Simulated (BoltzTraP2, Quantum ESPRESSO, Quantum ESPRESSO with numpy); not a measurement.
# Band extrema and thermoelectric coefficients of BN, part 2 of 2

Wanted: the gap, valleys, effective masses and constant-relaxation-time transport of BN.

Quantum ESPRESSO 7.5; DFT PBEsol, scalar-relativistic, plane waves, PseudoDojo norm-conserving pseudopotentials.

So far. Step 3 (Ground state): At this level the gap is 4.21 eV on the k-mesh of the self-consistent run, which can miss the band edges. Step 7 (Curvature at the band edges): The refined gap is 4.160 eV, 48 meV under the value on the ground-state mesh, which misses an extremum.

The database entry behind the starting cell differs from later determinations by our own check (about 0.3 % short, minor phase), so it need not match the best structure at ambient conditions.

### 8. Boltzmann transport at constant relaxation time (continued)

Rigid bands, constant relaxation time; rows that the mesh does not resolve are left out; y agrees with x. Transport, by row, the first 40 of 48 rows:

| T (K) | doping (cm^-3, + holes) | mu - E_VBM (eV) | S x (uV/K) | S z (uV/K) | sigma/tau x (1/(Ω m s)) | sigma/tau z (1/(Ω m s)) | kappa_e/tau x (W/(m K s)) | kappa_e/tau z (W/(m K s)) | S² sigma/tau x (W/(m K² s)) | S² sigma/tau z (W/(m K² s)) | R_H, B along z (cm³/C) | Lorenz number (1e-8 V²/K²) | conductivity mass (m_e) | minority/majority carriers | mean S with tau ~ 1/DOS (uV/K) |
| --- | --- | --- | --- | --- | --- | --- | --- | --- | --- | --- | --- | --- | --- | --- | --- |
| 300 | -1.00e21 | 4.308 | -68.4 | -73.9 | 5.85e19 | 1.29e19 | 3.99e14 | 9.70e13 | 2.74e11 | 7.07e10 | -0.002 | 2.3 | 0.65 | 2.30e-73 | -42.2 |
| 300 | -3.00e20 | 4.218 | -132.6 | -140.6 | 1.81e19 | 3.86e18 | 1.11e14 | 2.33e13 | 3.18e11 | 7.64e10 | -0.00709 | 2.05 | 0.633 | 2.50e-71 | -100.5 |
| 300 | -1.00e20 | 4.171 | -212.8 | -227.2 | 6.12e18 | 1.22e18 | 3.50e13 | 7.03e12 | 2.77e11 | 6.31e10 | -0.0218 | 1.91 | 0.628 | 4.70e-70 | -176.2 |
| 300 | -3.00e19 | 4.133 | -311.1 | -327.5 | 1.85e18 | 3.57e17 | 1.02e13 | 2.03e12 | 1.79e11 | 3.83e10 | -0.0733 | 1.85 | 0.626 | 6.70e-69 | -271.8 |
| 300 | -1.00e19 | 4.102 | -404.3 | -421.1 | 6.16e17 | 1.18e17 | 3.37e12 | 6.70e11 | 1.01e11 | 2.09e10 | -0.22 | 1.83 | 0.626 | 6.50e-68 | -363.9 |
| 300 | -3.00e18 | 4.071 | -507.5 | -524.4 | 1.85e17 | 3.53e16 | 1.01e12 | 2.00e11 | 4.77e10 | 9.71e9 | -0.735 | 1.82 | 0.626 | 7.50e-67 | -466.8 |
| 300 | -1.00e18 | 4.042 | -602 | -618.9 | 6.17e16 | 1.18e16 | 3.35e11 | 6.67e10 | 2.24e10 | 4.50e9 | -2.21 | 1.82 | 0.625 | 6.80e-66 | -561.2 |
| 300 | -1.00e17 | 3.982 | -800.3 | -817.3 | 6.17e15 | 1.18e15 | 3.35e10 | 6.66e9 | 3.95e9 | 7.85e8 | -22.1 | 1.82 | 0.625 | 6.80e-64 | -759.5 |
| 300 | 1.00e17 | 0.2222 | 912.2 | 945.1 | 2.73e15 | 5.72e14 | 1.22e10 | 2.86e9 | 2.27e9 | 5.11e8 | 6.03 | 1.51 | 1.4 | 6.80e-64 | 915.2 |
| 300 | 1.00e18 | 0.1626 | 713.8 | 746.6 | 2.73e16 | 5.72e15 | 1.22e11 | 2.86e10 | 1.39e10 | 3.19e9 | 0.604 | 1.51 | 1.4 | 6.80e-66 | 716.8 |
| 300 | 3.00e18 | 0.1342 | 619.1 | 652 | 8.20e16 | 1.72e16 | 3.67e11 | 8.58e10 | 3.14e10 | 7.29e9 | 0.201 | 1.51 | 1.4 | 7.50e-67 | 622.1 |
| 300 | 1.00e19 | 0.1029 | 515.4 | 548.2 | 2.73e17 | 5.72e16 | 1.22e12 | 2.86e11 | 7.25e10 | 1.72e10 | 0.0608 | 1.51 | 1.4 | 6.70e-68 | 518.6 |
| 300 | 3.00e19 | 0.0741 | 420.9 | 453.5 | 8.18e17 | 1.72e17 | 3.68e12 | 8.62e11 | 1.45e11 | 3.54e10 | 0.0206 | 1.52 | 1.4 | 7.40e-69 | 424.4 |
| 300 | 1.00e20 | 0.0414 | 317.7 | 349.8 | 2.71e18 | 5.79e17 | 1.24e13 | 2.92e12 | 2.73e11 | 7.08e10 | 0.00656 | 1.54 | 1.41 | 6.20e-70 | 322.4 |
| 300 | 3.00e20 | 0.0086 | 224.6 | 255 | 7.98e18 | 1.78e18 | 3.83e13 | 9.11e12 | 4.03e11 | 1.16e11 | 0.00274 | 1.61 | 1.43 | 5.80e-71 | 232.5 |
| 300 | 1.00e21 | -0.0399 | 127.7 | 150.5 | 2.54e19 | 6.48e18 | 1.41e14 | 3.51e13 | 4.14e11 | 1.47e11 | 0.00211 | 1.85 | 1.48 | 2.70e-72 | 141.8 |
| 600 | -1.00e21 | 4.292 | -125.9 | -146.7 | 5.73e19 | 1.38e19 | 7.26e14 | 2.01e14 | 9.08e11 | 2.97e11 | -0.00189 | 2.15 | 0.659 | 9.90e-37 | -84.7 |
| 600 | -3.00e20 | 4.186 | -210.2 | -227.1 | 1.76e19 | 3.98e18 | 2.07e14 | 5.42e13 | 7.80e11 | 2.05e11 | -0.00673 | 1.99 | 0.646 | 2.60e-35 | -166.1 |
| 600 | -1.00e20 | 4.116 | -298.7 | -316 | 5.93e18 | 1.30e18 | 6.74e13 | 1.71e13 | 5.29e11 | 1.30e11 | -0.0206 | 1.92 | 0.642 | 3.00e-34 | -253.3 |
| 600 | -3.00e19 | 4.049 | -400.2 | -417.8 | 1.79e18 | 3.88e17 | 2.00e13 | 5.03e12 | 2.86e11 | 6.78e10 | -0.069 | 1.9 | 0.64 | 3.70e-33 | -354.2 |
| 600 | -1.00e19 | 3.991 | -494.2 | -512 | 5.96e17 | 1.29e17 | 6.65e12 | 1.67e12 | 1.46e11 | 3.38e10 | -0.207 | 1.89 | 0.64 | 3.40e-32 | -448 |
| 600 | -3.00e18 | 3.928 | -597.8 | -615.5 | 1.79e17 | 3.87e16 | 1.99e12 | 4.99e11 | 6.39e10 | 1.47e10 | -0.691 | 1.89 | 0.64 | 3.80e-31 | -551.5 |
| 600 | -1.00e18 | 3.871 | -692.4 | -710.2 | 5.96e16 | 1.29e16 | 6.64e11 | 1.66e11 | 2.86e10 | 6.50e9 | -2.07 | 1.88 | 0.64 | 3.40e-30 | -646.1 |
| 600 | -1.00e17 | 3.752 | -890.8 | -908.6 | 5.96e15 | 1.29e15 | 6.64e10 | 1.66e10 | 4.73e9 | 1.06e9 | -20.7 | 1.88 | 0.64 | 3.40e-28 | -844.5 |
| 600 | 1.00e17 | 0.4823 | 979.2 | 1000 | 2.64e15 | 6.87e14 | 2.49e10 | 6.66e9 | 2.53e9 | 6.87e8 | 36.3 | 1.58 | 1.42 | 3.40e-28 | 986.7 |
| 600 | 1.00e18 | 0.3632 | 780.8 | 801.7 | 2.64e16 | 6.87e15 | 2.49e11 | 6.66e10 | 1.61e10 | 4.41e9 | 3.63 | 1.58 | 1.42 | 3.40e-30 | 788.3 |
| 600 | 3.00e18 | 0.3064 | 686.1 | 707.1 | 7.92e16 | 2.06e16 | 7.47e11 | 2.00e11 | 3.73e10 | 1.03e10 | 1.21 | 1.58 | 1.42 | 3.80e-31 | 693.6 |
| 600 | 1.00e19 | 0.244 | 582.4 | 603.3 | 2.64e17 | 6.87e16 | 2.49e12 | 6.67e11 | 8.95e10 | 2.50e10 | 0.364 | 1.58 | 1.42 | 3.40e-32 | 589.9 |
| 600 | 3.00e19 | 0.1867 | 487.8 | 508.6 | 7.92e17 | 2.06e17 | 7.49e12 | 2.01e12 | 1.88e11 | 5.34e10 | 0.122 | 1.58 | 1.42 | 3.80e-33 | 495.3 |
| 600 | 1.00e20 | 0.1229 | 384.2 | 404.6 | 2.64e18 | 6.92e17 | 2.51e13 | 6.76e12 | 3.89e11 | 1.13e11 | 0.0377 | 1.59 | 1.42 | 3.30e-34 | 391.7 |
| 600 | 3.00e20 | 0.0616 | 290.1 | 309.3 | 7.89e18 | 2.10e18 | 7.69e13 | 2.09e13 | 6.64e11 | 2.01e11 | 0.0135 | 1.63 | 1.42 | 3.40e-35 | 297.5 |
| 600 | 1.00e21 | -0.0179 | 188.7 | 203.6 | 2.63e19 | 7.37e18 | 2.74e14 | 7.69e13 | 9.36e11 | 3.05e11 | 0.00514 | 1.74 | 1.41 | 2.20e-36 | 194.3 |
| 900 | -1.00e21 | 4.263 | -172.1 | -196.8 | 5.51e19 | 1.45e19 | 1.01e15 | 2.86e14 | 1.63e12 | 5.60e11 | -0.00175 | 2.06 | 0.678 | 2.30e-24 | -119 |
| 900 | -3.00e20 | 4.136 | -263.3 | -287.9 | 1.70e19 | 4.18e18 | 2.97e14 | 8.34e13 | 1.18e12 | 3.47e11 | -0.00624 | 1.97 | 0.665 | 3.90e-23 | -209.8 |
| 900 | -1.00e20 | 4.04 | -354.1 | -378.7 | 5.71e18 | 1.38e18 | 9.81e13 | 2.74e13 | 7.16e11 | 1.98e11 | -0.0191 | 1.94 | 0.661 | 4.00e-22 | -300.4 |
| 900 | -3.00e19 | 3.943 | -456.5 | -481.1 | 1.72e18 | 4.12e17 | 2.93e13 | 8.16e12 | 3.58e11 | 9.53e10 | -0.0639 | 1.93 | 0.66 | 4.70e-21 | -402.7 |
| 900 | -1.00e19 | 3.857 | -550.8 | -575.4 | 5.73e17 | 1.37e17 | 9.76e12 | 2.71e12 | 1.74e11 | 4.54e10 | -0.192 | 1.93 | 0.659 | 4.30e-20 | -496.9 |
| 900 | -3.00e18 | 3.763 | -654.4 | -679 | 1.72e17 | 4.11e16 | 2.93e12 | 8.13e11 | 7.36e10 | 1.90e10 | -0.641 | 1.92 | 0.659 | 4.80e-19 | -600.5 |
| 900 | -1.00e18 | 3.678 | -749.1 | -773.6 | 5.73e16 | 1.37e16 | 9.75e11 | 2.71e11 | 3.21e10 | 8.20e9 | -1.92 | 1.92 | 0.659 | 4.30e-18 | -695.1 |
| 900 | -1.00e17 | 3.499 | -947.5 | -972 | 5.73e15 | 1.37e15 | 9.75e10 | 2.71e10 | 5.14e9 | 1.29e9 | -19.2 | 1.92 | 0.659 | 4.30e-16 | -893.5 |

Mean of the diagonal. The Seebeck coefficient by p-type doping:

| p-type doping (cm^-3) | 300 K (μV/K) | 600 K (μV/K) | 900 K (μV/K) |
| --- | --- | --- | --- |
| 1.0e17 | 923 | 986 | 1022 |
| 1.0e18 | 725 | 788 | 824 |
| 3.0e18 | 630 | 693 | 729 |
| 1.0e19 | 526 | 589 | 625 |
| 3.0e19 | 432 | 495 | 531 |
| 1.0e20 | 328 | 391 | 427 |
| 3.0e20 | 235 | 296 | 332 |
| 1.0e21 | 135 | 194 | 229 |

The density of states has structure finer than the step of the table below, so its rows give means over 0.25 eV, whole bins alone (the curve runs from -1.5 to 5.62 eV). Peaks (eV: height): -0.060: 0.901, 4.700: 1.46.

Density of states against energy, zero at the valence-band maximum; means over each step:

energy (eV), density of states (states/eV/cell) and a bar:
```
    -1.25       1.16 ############################
    -1.00       1.06 #########################
    -0.75       1.08 ##########################
    -0.50       1.07 ##########################
    -0.25       0.76 ##################
     0.00       0.40 #########
     0.25       0.00 
     0.50       0.00 
     0.75       0.00 
     1.00       0.00 
     1.25       0.00 
     1.50       0.00 
     1.75       0.00 
     2.00       0.00 
     2.25       0.00 
     2.50       0.00 
     2.75       0.00 
     3.00       0.00 
     3.25       0.00 
     3.50       0.00 
     3.75       0.00 
     4.00       0.00 
     4.25       0.25 ######
     4.50       0.77 ##################
     4.75       1.26 ##############################
     5.00       1.05 #########################
     5.25       1.09 ##########################
```

Settings: bands on 30×30×10 points, 3354 star functions (5 a point), sums on 175×175×55; no shift of the gap.

The thermal density-of-states mass of electrons, 2.4 mₑ, agrees with 2.5 mₑ from the curvature and the valley count.

### 9. Summary of results

```
gap                                                      : 4.160 eV, indirect
valence-band maximum                                     : Γ–K at 0.91
conduction-band minimum                                  : M
electron masses (mₑ)                                     : 0.254, 2.19, 3.02
electron valleys                                         : 3
hole masses (mₑ)                                         : 0.539, 2.97, 6.21
hole valleys                                             : 6
Seebeck coefficient at 300 K, n-type 1e19 cm⁻³ (x, y, z) : -404, -404, -421 µV/K
Seebeck coefficient at 300 K, p-type 1e19 cm⁻³ (x, y, z) : 515, 515, 548 µV/K
```

BN has an indirect gap of 4.16 eV at this level, from Γ–K at 0.91 to M, with conductivity masses of 0.64 mₑ (from the curvature) for electrons and 1.3 mₑ for holes. The conduction valley is strongly anisotropic: its heaviest mass is 12 times its lightest. At 1e20 cm⁻³ and 300 K the power factor over τ is about equal for electrons and holes. Between 1e17 and 1e18 cm⁻³ the Seebeck coefficient of holes falls by 198 µV/K, the (k/e) ln 10 = 198 µV/K a decade of a non-degenerate gas. At 300 K and 1e18 cm⁻³ the holes give a Lorenz number of 1.51e-8 V²/K², against 1.86e-8 for one parabolic band: bands that are flat along one direction or narrow against kT pull it down (1.49e-8 in two dimensions). Semilocal functionals usually give gaps that are too small, and light masses that are too light along with them.

Wall times in the study that this comes from, which may hold more runs than are used here (Quantum ESPRESSO's pw.x, PBEsol, BN, 4 atoms, cutoff 84 Ry), all on 8 MPI ranks of Intel Xeon 6975P-C (Granite Rapids), shared host:

| run | k-mesh | dense mesh | runs | wall time |
| --- | --- | --- | --- | --- |
| SCF | 9×9×4 | – | 1 | 3.3 s |
| SCF | 12×12×4 | – | 1 | 7.8 s |
| states at fixed density | 30×30×10 | 30×30×10 | 1 | 27 s |
| bands at fixed density | – | – | 3 | 2.4 to 14 s each |

Each time is that of one step. Some steps read the files of earlier runs, which need not all be listed here.

[Launcher and loader lines and one remark on files are left out of these logs.]

[Logs are printed without paths, hosts, clocks, repeated set-up lines and the standing remarks that a program may print on its own settings, such as how far it seeks lower states.]

[Hosts, paths, dates, database ids (printed as entryN), source tags and the programs' standing remarks are cut or masked in the printed files.]
